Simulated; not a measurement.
**Phonons of InAs (F-43m)**

Question: is the lattice of InAs (F-43m) stable, and if so, what are its coupling constant and resistivity?

Calculated with an electronic-structure code; DFT PBE, scalar-relativistic, plane waves, PAW; PAW set soft_1.

### 1. The starting structure

It takes space group F-43m (No. 216, cubic). Conventional cell: a = 6.036 Å, b = 6.036 Å, c = 6.036 Å, α = 90.00°, β = 90.00°, γ = 90.00°. Nearest to In lie 4 As at 2.61 Å. As has 4 In at 2.61 Å nearest. Farther neighbours are not listed.

### 2. Relaxation

Lattice constant and positions set the bands and the force constants, so the cell is relaxed first.

File input.yaml:

```yaml
crystal:
  lattice:
    - [0.0, 3.018, 3.018]
    - [3.018, 0.0, 3.018]
    - [3.018, 3.018, 0.0]
  atoms:
    - { symbol: In, position: [0.0, 0.0, 0.0] }
    - { symbol: As, position: [0.25, 0.25, 0.25] }
kpoints:
  mp_grid: { grid: [8, 8, 8] }
hamiltonian:
  xc: pbe
  pseudopotentials: { kind: paw, paw: { folder: soft_1 } }
scf:
  occupations: { method: gaussian, width: 0.1 }
output:
  forces: true
  stress: true
  eigenvalues: true
  write_density: true
  write_potential: true
  elf: true
  volumetric_format: npy
relax:
  adjacent_minimum: "off"
  f_tol: 0.005
  max_steps: 80
  cell: { stress_tol: 0.05 }
```

Command:

```bash
> dft run input.yaml --threads 4 --pin off --max-ram 12288MiB --backend cpu --events-out ev --progress --plain --runs-dir out
```

Numbers of over 12 decimals in the logs are rounded to 6 here.

Log:

```text
Engine: dft, aarch64-unknown-linux-gnu
Pseudopotentials: kind: paw
Pseudopotential: In, paw, valence charge 13, recommended cutoff 420 eV (normal), soft_1/In.paw
Pseudopotential: As, paw, valence charge 15, recommended cutoff 420 eV (normal), soft_1/As.paw
Functional definition: PBE
  parameter kappa = 0.804
  parameter beta = 0.066725
  exchange = pbe_x(kappa = kappa, mu = beta*pi^2/3)
  correlation = pbe_c(beta = beta)
Crystal: 2 atoms, lattice volume = 54.978 Å³
Basis set: ecut = 420 eV, 1067 PW (Γ), exchange–correlation on 60×60×60 points (8 copies of the dense FFT grid, shifted against one another)
Bands: 18, of which v1, the nominal top of the filled ones, is band 14 counted from 1 (13 counted from 0)
Symmetry: 24 space group operations
Space group: F-43m (ITA 216), of the structure as read, at distance tolerance 3.8e-5 Å
k-points: 29 of 512 (time reversal used)
Non-local potential: In, projectors of the file, l = 0: 2, l = 1: 2, l = 2: 2, l = 3: 1
Non-local potential: As, projectors of the file, l = 0: 2, l = 1: 2, l = 2: 3, l = 3: 1
PAW form: soft (Blöchl's): semilocal exchange-correlation on the pseudo side does not see the compensation charge
PAW one-centre angular grid: In, 590 points (default); XC on 64 Gauss nodes
PAW one-centre angular grid: As, 590 points (default); XC on 64 Gauss nodes
Initial density: superposition of atomic densities (chi_scale 0.1, normalization cell, long waves kept (reshape's long-wave potential 0.00 eV rms))
Initial wavefunctions: pseudopotential atomic-orbital guess
Functional: x = pbe(κ = 0.804, μ = 0.219515), c = pbe(β = 0.066725)
SCF iter   1: F=—  HF=-10454.555992 eV  |F-HF|=—  |Δ(HF+E_count)|=         —  Δρ=2.97e-2  dr2=3.96e-1  ethr=3.10e-3  ⟨swp⟩=5.9  Hψ=2609  notcnv=0
preconditioner: auto → none  [insulator: Δε(μ)=1.081 eV  Ē_g=14.810 eV  σ=0.100 eV  W_gap=0.68  n_scr=14 (ndim 8)  ℏωp=21.2 eV  f_vac=0.007  D(μ)=0.07/eV (n_scr^D=0)  ε∞_Penn≈3.1]
SCF iter   2: F=—  HF=-10454.495589 eV  |F-HF|=—  |Δ(HF+E_count)|=   6.04e-2  Δρ=1.36e-2  dr2=7.27e-2  ethr=1.41e-3  ⟨swp⟩=2.0  Hψ=868  notcnv=0
SCF iter   3: F=—  HF=-10454.490780 eV  |F-HF|=—  |Δ(HF+E_count)|=   4.81e-3  Δρ=2.18e-3  dr2=5.59e-3  ethr=2.60e-4  ⟨swp⟩=3.0  Hψ=974  notcnv=0
SCF iter   4: F=—  HF=-10454.488738 eV  |F-HF|=—  |Δ(HF+E_count)|=   2.04e-3  Δρ=7.07e-4  dr2=1.39e-4  ethr=2.00e-5  ⟨swp⟩=2.0  Hψ=929  notcnv=0
SCF iter   5: F=—  HF=-10454.488786 eV  |F-HF|=—  |Δ(HF+E_count)|=   4.78e-5  Δρ=2.26e-4  dr2=1.06e-5  ethr=4.98e-7  ⟨swp⟩=2.7  Hψ=861  notcnv=0
SCF iter   6: F=—  HF=-10454.488798 eV  |F-HF|=—  |Δ(HF+E_count)|=   1.18e-5  Δρ=4.79e-5  dr2=1.25e-6  ethr=3.78e-8  ⟨swp⟩=2.2  Hψ=870  notcnv=0
SCF iter   7: F=-10454.488797 eV  HF=-10454.488797 eV  |F-HF|=3.18e-8  |Δ(HF+E_count)|=   7.22e-7  Δρ=6.96e-6  dr2=2.02e-8  ethr=3.57e-10  ⟨swp⟩=7.1  Hψ=3710  notcnv=0
SCF 1 converged in 7 iterations: F = -10454.488797 eV  dr2 = 2.02e-8
  greatest PAW one-centre occupation: 0.999 electrons in one spin orbital (limit 2), on the As atom at site 1 (counted from 0), in its partial waves of l = 2
relax step   1: F+E_penalty+E_count = -10454.48879739 eV  Δ(F+E_penalty+E_count) = +0.000e0 eV  max|allowed force component| = 1.359e-16 eV/Å  Δτ_max = 0.0000 Å  P = +4.301 GPa  Ω = 54.978 Å³  (7 SCF iters, dr2 threshold 1.00e-7 eV, accepted)
Crystal: 2 atoms, lattice volume = 60.492 Å³
Basis set: ecut = 420 eV, 1243 PW (Γ), exchange–correlation on 60×60×60 points (8 copies of the dense FFT grid, shifted against one another)
Initial density: handed on by an earlier stage of this run
Initial wavefunctions: those handed on with the density
iter 1 solved again at ethr=2.87e-5 eV; its pass at ethr=3.10e-3 eV (dr2=8.04e-3 eV) is discarded
SCF iter   1: F=—  HF=-10454.536605 eV  |F-HF|=—  |Δ(HF+E_count)|=         —  Δρ=3.03e-3  dr2=7.68e-3  ethr=2.87e-5  ⟨swp⟩=2.0  Hψ=3708  notcnv=0
preconditioner: auto → none  [insulator: Δε(μ)=0.752 eV  Ē_g=14.356 eV  σ=0.100 eV  W_gap=0.68  n_scr=14 (ndim 8)  ℏωp=20.3 eV  f_vac=0.131  D(μ)=0.07/eV (n_scr^D=0)  ε∞_Penn≈3.0]
SCF iter   2: F=—  HF=-10454.536417 eV  |F-HF|=—  |Δ(HF+E_count)|=   1.88e-4  Δρ=1.38e-3  dr2=1.12e-3  ethr=2.74e-5  ⟨swp⟩=2.0  Hψ=624  notcnv=0
SCF iter   3: F=—  HF=-10454.536783 eV  |F-HF|=—  |Δ(HF+E_count)|=   3.66e-4  Δρ=4.51e-4  dr2=2.01e-4  ethr=4.01e-6  ⟨swp⟩=2.0  Hψ=929  notcnv=0
SCF iter   4: F=—  HF=-10454.536803 eV  |F-HF|=—  |Δ(HF+E_count)|=   1.94e-5  Δρ=1.11e-4  dr2=5.05e-6  ethr=7.19e-7  ⟨swp⟩=2.0  Hψ=929  notcnv=0
SCF iter   5: F=—  HF=-10454.536805 eV  |F-HF|=—  |Δ(HF+E_count)|=   1.82e-6  Δρ=2.72e-5  dr2=3.08e-7  ethr=1.80e-8  ⟨swp⟩=3.0  Hψ=915  notcnv=0
SCF iter   6: F=-10454.536805 eV  HF=-10454.536805 eV  |F-HF|=1.39e-8  |Δ(HF+E_count)|=   6.36e-7  Δρ=7.29e-6  dr2=3.29e-8  ethr=7.14e-10  ⟨swp⟩=11.4  Hψ=4340  notcnv=0
SCF 2 converged in 6 iterations: F = -10454.536805 eV  dr2 = 3.29e-8
relax step   2: F+E_penalty+E_count = -10454.53680522 eV  Δ(F+E_penalty+E_count) = -4.801e-2 eV  max|allowed force component| = 3.451e-17 eV/Å  Δτ_max = 0.0000 Å  P = -0.988 GPa  Ω = 60.492 Å³  energy of the carried Pulay correction = -8.471e-4 eV  (6 SCF iters, dr2 threshold 2.00e-7 eV, accepted)
Crystal: 2 atoms, lattice volume = 59.380 Å³
Basis set: ecut = 420 eV, 1211 PW (Γ), exchange–correlation on 60×60×60 points (8 copies of the dense FFT grid, shifted against one another)
iter 1 solved again at ethr=1.00e-6 eV; its pass at ethr=3.10e-3 eV (dr2=2.81e-4 eV) is discarded
SCF iter   1: F=—  HF=-10454.540940 eV  |F-HF|=—  |Δ(HF+E_count)|=         —  Δρ=5.72e-4  dr2=2.60e-4  ethr=1.00e-6  ⟨swp⟩=2.9  Hψ=3621  notcnv=0
preconditioner: auto → none  [insulator: Δε(μ)=0.811 eV  Ē_g=14.426 eV  σ=0.100 eV  W_gap=0.68  n_scr=14 (ndim 8)  ℏωp=20.4 eV  f_vac=0.112  D(μ)=0.07/eV (n_scr^D=0)  ε∞_Penn≈3.0]
SCF iter   2: F=—  HF=-10454.540922 eV  |F-HF|=—  |Δ(HF+E_count)|=   1.77e-5  Δρ=2.60e-4  dr2=3.74e-5  ethr=9.29e-7  ⟨swp⟩=2.0  Hψ=619  notcnv=0
SCF iter   3: F=—  HF=-10454.540929 eV  |F-HF|=—  |Δ(HF+E_count)|=   7.11e-6  Δρ=8.28e-5  dr2=6.69e-6  ethr=1.34e-7  ⟨swp⟩=2.0  Hψ=929  notcnv=0
SCF iter   4: F=-10454.540929 eV  HF=-10454.540929 eV  |F-HF|=1.95e-7  |Δ(HF+E_count)|=   3.75e-7  Δρ=2.12e-5  dr2=1.64e-7  ethr=7.14e-10  ⟨swp⟩=8.6  Hψ=4457  notcnv=0
SCF 3 converged in 4 iterations: F = -10454.540929 eV  dr2 = 1.64e-7
relax step   3: F+E_penalty+E_count = -10454.54092901 eV  Δ(F+E_penalty+E_count) = -4.124e-3 eV  max|allowed force component| = 3.632e-17 eV/Å  Δτ_max = 0.0000 Å  P = -0.137 GPa  Ω = 59.380 Å³  energy of the carried Pulay correction = -6.828e-4 eV  (4 SCF iters, dr2 threshold 2.00e-7 eV, accepted)
[...]
relax step   4: F+E_penalty+E_count = -10454.54102832 eV  Δ(F+E_penalty+E_count) = -9.931e-5 eV  max|allowed force component| = 3.441e-17 eV/Å  Δτ_max = 0.0000 Å  P = +0.005 GPa  Ω = 59.204 Å³  energy of the carried Pulay correction = -6.566e-4 eV  (4 SCF iters, dr2 threshold 4.70e-8 eV, accepted)
Initial wavefunctions: pseudopotential atomic-orbital guess (no wavefunctions were taken with the density)
iter 1 solved again at ethr=8.06e-8 eV; its pass at ethr=3.10e-3 eV (dr2=2.26e-5 eV) is discarded
SCF iter   1: F=—  HF=-10454.540696 eV  |F-HF|=—  |Δ(HF+E_count)|=         —  Δρ=2.37e-4  dr2=1.53e-6  ethr=8.06e-8  ⟨swp⟩=3.1  Hψ=4035  notcnv=0
preconditioner: auto → none  [insulator: Δε(μ)=0.815 eV  Ē_g=14.439 eV  σ=0.100 eV  W_gap=0.68  n_scr=14 (ndim 8)  ℏωp=20.5 eV  f_vac=0.114  D(μ)=0.07/eV (n_scr^D=0)  ε∞_Penn≈3.0]
SCF iter   2: F=—  HF=-10454.541470 eV  |F-HF|=—  |Δ(HF+E_count)|=   7.74e-4  Δρ=1.18e-4  dr2=3.67e-7  ethr=5.46e-9  ⟨swp⟩=2.0  Hψ=784  notcnv=0
SCF iter   3: F=—  HF=-10454.541712 eV  |F-HF|=—  |Δ(HF+E_count)|=   2.42e-4  Δρ=2.35e-5  dr2=5.28e-8  ethr=1.31e-9  ⟨swp⟩=2.0  Hψ=639  notcnv=0
SCF iter   4: F=—  HF=-10454.541721 eV  |F-HF|=—  |Δ(HF+E_count)|=   8.98e-6  Δρ=4.60e-6  dr2=4.02e-9  ethr=1.89e-10  ⟨swp⟩=2.0  Hψ=784  notcnv=0
SCF iter   5: F=—  HF=-10454.541722 eV  |F-HF|=—  |Δ(HF+E_count)|=   2.79e-7  Δρ=5.77e-7  dr2=7.31e-11  ethr=1.43e-11  ⟨swp⟩=2.0  Hψ=929  notcnv=0
SCF iter   6: F=-10454.541722 eV  HF=-10454.541722 eV  |F-HF|=9.64e-11  |Δ(HF+E_count)|=   1.55e-9  Δρ=1.75e-7  dr2=9.60e-12  ethr=1.00e-12  ⟨swp⟩=6.0  Hψ=2353  notcnv=0
SCF 5 converged in 6 iterations: F = -10454.541722 eV  dr2 = 9.60e-12
relax step   5: F+E_penalty+E_count = -10454.54172175 eV  Δ(F+E_penalty+E_count) = -6.934e-4 eV  max|allowed force component| = 3.581e-17 eV/Å  Δτ_max = 0.0000 Å  P = +0.006 GPa  Ω = 59.204 Å³  stress off target by 6.19e-3 GPa  SCF on the basis re-selected at this cell (its energy is not comparable with the rows above)  (6 SCF iters)
basis re-selected at this cell: Δ(F+E_penalty+E_count) = -6.934e-4 eV, ΔP = +0.001 GPa vs the last step (what re-selecting the basis moved, of the pressure what is left beyond the Pulay correction that the steps carried, after the strain that the cell walked since its last selection, with what the two solves' SCF thresholds leave and, on support functions, any second-order correction that the steps lacked; it is no m [...]
SCF converged after 6 iterations
Free energy (F): -10454.541722 eV
Harris-Foulkes:  -10454.541722 eV  (|F-HF|=9.64e-11)
Internal energy: -10454.541394 eV  (E = F + TS)
E sigma→0 (E₀):  -10454.541558 eV
Entropy (-TS):   -0.000328 eV (-0.164 meV/atom)
Fermi energy:    6.836490 eV
--- Per-component energies (eV) ---
  E_band       = -337.552675
  E_kinetic    = 315.110806
  E_local      = -3568.833163  (includes V_loc(G=0)·N_el)
  E_nonlocal   = -66.222853
  E_hartree    = 1767.324623
  E_xc         = -212.584982
  E_vxc        = -162.135536  (∫ρ·V_xc dr)
  E_paw        = -6223.177468  (= ΣΔE_a)
  E_vpaw       = -390.121429  (= ΣTr[D̂ρ^β])
  E_aug_tail   = 0.000164  (compensation charges beyond the density's cutoff)
  E_ewald      = -2466.158520
  E_smearing   = -0.000328  (= −TS)
  E_closure    = -0.000000  (closes the sum)
  Σ components = -10454.541722   (vs F -10454.541722, Δ=0.00e0)
--- Forces (eV/Å), atoms counted from 1 ---
  atom   1  In     0.00000000    -0.00000000    -0.00000000
  atom   2  As    -0.00000000     0.00000000     0.00000000
  max |Σ_I F_I| component: 6.71e-17 eV/Å
--- Stress (GPa, compression-positive) ---
        0.006194       0.000000      -0.000000
        0.000000       0.006194       0.000000
        0.000000       0.000000       0.006194
  P = ⅓ Tr σ = 0.0062 GPa (0.062 kbar)
--- Band table (eV; the first three rows and the last of 29) ---
  k-point 0: bands = [... 10 lower, -4.6390, 6.2587, 6.8038, 6.8038, 6.8038, 10.6843, 10.6843, 10.6843]
  k-point 1: bands = [... 10 lower, -4.4971, 4.8654, 6.6332, 6.6332, 7.6970, 10.7866, 10.9404, 10.9404]
  k-point 2: bands = [... 10 lower, -4.1101, 3.2219, 6.2926, 6.2926, 7.8798, 11.3526, 11.3526, 11.7562]
  k-point 28: bands = [... 10 lower, -2.8690, 1.3797, 4.1326, 4.2259, 10.7209, 11.0746, 11.6179, 12.8595]
--- Relaxed structure (4 steps of the walk, 4 accepted, 1 SCFs on fresh bases) ---
  F+E_penalty+E_count = -10454.54172175 eV   max|allowed force component| = 3.581e-17 eV/Å   (the final SCF, on the basis selected at the relaxed cell)
  cell:  # Å, volume = 59.2042 Å³
    - [0, 3.093434, 3.093434]
    - [3.093434, 0, 3.093434]
    - [3.093434, 3.093434, 0]
  atoms:
    - { symbol: In, position: [0, 0, 0] }
    - { symbol: As, position: [0.25, 0.25, 0.25] }
```

It took 5.2 s on 4 threads of Arm Neoverse V1, shared host; peak memory 0.38 GiB.

Step by step:

```
step  energy less that of the first step (eV)  largest force component (eV/Å)  pressure (GPa)  volume (Å³)
   1                                   0.0000                          0.0000            4.30        54.98
   2                                  -0.0480                          0.0000           -0.99        60.49
   3                                  -0.0521                          0.0000           -0.14        59.38
   4                                  -0.0522                          0.0000            0.00        59.20
  5*                                  -0.0529                          0.0000            0.01        59.20
```

Relaxation steps marked * repeat the geometry before them on a plane-wave basis chosen anew for their cell, so energy and pressure can jump there.

The run keeps the 24 symmetry operations that it works with, so distortions that break them were not tested.

```
conventional cell, symmetrised  before  after  change
                         a (Å)   6.036  6.187  +2.5 %
                         b (Å)   6.036  6.187  +2.5 %
                         c (Å)   6.036  6.187  +2.5 %
              volume (Å³/atom)   27.49  29.60  +7.7 %
```

Final coordinates:

```xyz
2
Lattice="0.0000 3.0934 3.0934 3.0934 0.0000 3.0934 3.0934 3.0934 0.0000" Properties=species:S:1:pos:R:3 pbc="T T T"
In    0.0000    0.0000    0.0000
As    1.5467    1.5467    1.5467
```

Numbers from this step:

```
gap by band count : 7.11e-15 eV
pressure          : 0.006194 GPa
volume per atom   : 29.60 Å³/atom
metallic on mesh  : yes
gap on the k-mesh : 0 eV
```

ELF in the ac plane of a cell with a along [110], b along [-110] and c along [001] of the cube at fractional y = 0.000, with atoms of In and As within 0.2 Å of it. It is the smooth field of the valence electrons, not physical close to the nuclei.

Values, 9 rows by 16 columns, each cell a mean:
```
0.09 0.22 0.48 0.65 0.64 0.58 0.27 0.12 0.09 0.22 0.48 0.65 0.64 0.58 0.27 0.12
0.23 0.43 0.70 0.44 0.35 0.67 0.55 0.26 0.23 0.43 0.70 0.44 0.35 0.67 0.55 0.26
0.17 0.47 0.62 0.32 0.23 0.57 0.56 0.23 0.17 0.47 0.62 0.32 0.23 0.57 0.56 0.23
0.04 0.22 0.52 0.62 0.62 0.57 0.32 0.07 0.04 0.22 0.52 0.62 0.62 0.57 0.32 0.07
0.01 0.04 0.17 0.34 0.37 0.23 0.07 0.01 0.01 0.04 0.17 0.34 0.37 0.23 0.07 0.01
0.04 0.03 0.03 0.05 0.05 0.03 0.02 0.03 0.04 0.03 0.03 0.05 0.05 0.03 0.02 0.03
0.16 0.12 0.05 0.02 0.01 0.03 0.10 0.16 0.16 0.12 0.05 0.02 0.01 0.03 0.10 0.16
0.22 0.23 0.16 0.05 0.04 0.12 0.22 0.23 0.22 0.23 0.16 0.05 0.04 0.12 0.22 0.23
0.05 0.21 0.25 0.27 0.27 0.26 0.24 0.09 0.05 0.21 0.25 0.27 0.27 0.26 0.24 0.09
```
Columns run along a (8.7 Å), rows up along c (6.2 Å), edges of the conventional cell, whose origin can differ from the input's. Atoms in or near the plane, at fractional coordinates: In at (0.50, 0.00), In at (0.00, 0.00), As at (0.75, 0.75), As at (0.25, 0.75).

Valence density in the ac plane of a cell with a along [110], b along [-110] and c along [001] of the cube at fractional y = 0.000, with atoms of In and As within 0.2 Å of it. It is the smooth field of the valence electrons, not physical close to the nuclei.

Ten steps, logarithmic in the rise over the least value, from '_' (0 e/Å³) to '@' (32 e/Å³), each cell a mean:
```
**++--............::==****++--............::==**
==--::....::::::....::====--::....::::::....::==
........::++**==::..............::++**==::......
____..::==@@@@**::..________..::==@@@@**::..____
______..==%%@@**::..__________..==%%@@**::..____
______..::--==::..____________..::--==::..______
________........________________........________
________________________________________________
________________________________________________
________________________________________________
________________________________________________
________________________________________________
________________________________________________
::::..______________..::::::..______________..::
**==::____________..--++**==::____________..--++
##**--..__________::++**##**--..__________::++**
```
Columns run along a (8.7 Å), rows up along c (6.2 Å), edges of the conventional cell, whose origin can differ from the input's. Atoms in or near the plane, at fractional coordinates: In at (0.50, 0.00), In at (0.00, 0.00), As at (0.75, 0.75), As at (0.25, 0.75).

Electrostatic potential energy in the ac plane of a cell with a along [110], b along [-110] and c along [001] of the cube at fractional y = 0.000, with atoms of In and As within 0.2 Å of it. With pseudopotentials it is smooth inside the atoms' cores, unlike the true potential.

Ten even steps from '_' (-31 eV) to '@' (11 eV), each cell a mean:
```
____--##%%%%%%%%%%**..______--##%%%%%%%%%%**..__
..::**%%##++++**%%##==....::**%%##++++**%%##==..
**##%%##++##%%++**%%##****##%%##++##%%++**%%##**
@@@@%%****@@@@%%++%%@@@@@@@@%%****@@@@%%++%%@@@@
@@@@@@**++@@@@##++%%@@@@@@@@@@**++@@@@##++%%@@@@
@@@@@@%%++++++++##@@@@@@@@@@@@%%++++++++##@@@@@@
@@@@@@@@%%####%%@@@@@@@@@@@@@@@@%%####%%@@@@@@@@
@@@@@@@@@@@@@@@@@@@@@@@@@@@@@@@@@@@@@@@@@@@@@@@@
@@@@@@@@@@@@@@@@@@@@@@@@@@@@@@@@@@@@@@@@@@@@@@@@
@@@@@@@@@@@@@@@@@@@@@@@@@@@@@@@@@@@@@@@@@@@@@@@@
@@@@@@@@@@@@@@@@@@@@@@@@@@@@@@@@@@@@@@@@@@@@@@@@
@@@@@@@@@@@@@@@@@@@@@@@@@@@@@@@@@@@@@@@@@@@@@@@@
%%%%@@@@@@@@@@@@@@@@%%%%%%%%@@@@@@@@@@@@@@@@%%%%
--++##@@@@@@@@@@@@%%**==--++##@@@@@@@@@@@@%%**==
__..++%%@@@@@@@@@@##::____..++%%@@@@@@@@@@##::__
____--##@@@@@@@@%%++________--##@@@@@@@@%%++____
```
Columns run along a (8.7 Å; values clipped at the 3rd and 97th percentile), rows up along c (6.2 Å), edges of the conventional cell, whose origin can differ from the input's. Atoms in or near the plane, at fractional coordinates: In at (0.50, 0.00), In at (0.00, 0.00), As at (0.75, 0.75), As at (0.25, 0.75).

The largest force is now zero by symmetry and the largest stress component 0.0062 GPa, small enough for phonons.

(Part 1 of 3 ends here.)

[Logs are printed without paths, hosts, clocks, repeated set-up lines and the standing remarks that a program may print on its own settings, such as how far it seeks lower states.]

[Hosts, paths, dates, database ids (printed as entryN), source tags and the programs' standing remarks are cut or masked in the printed files.]
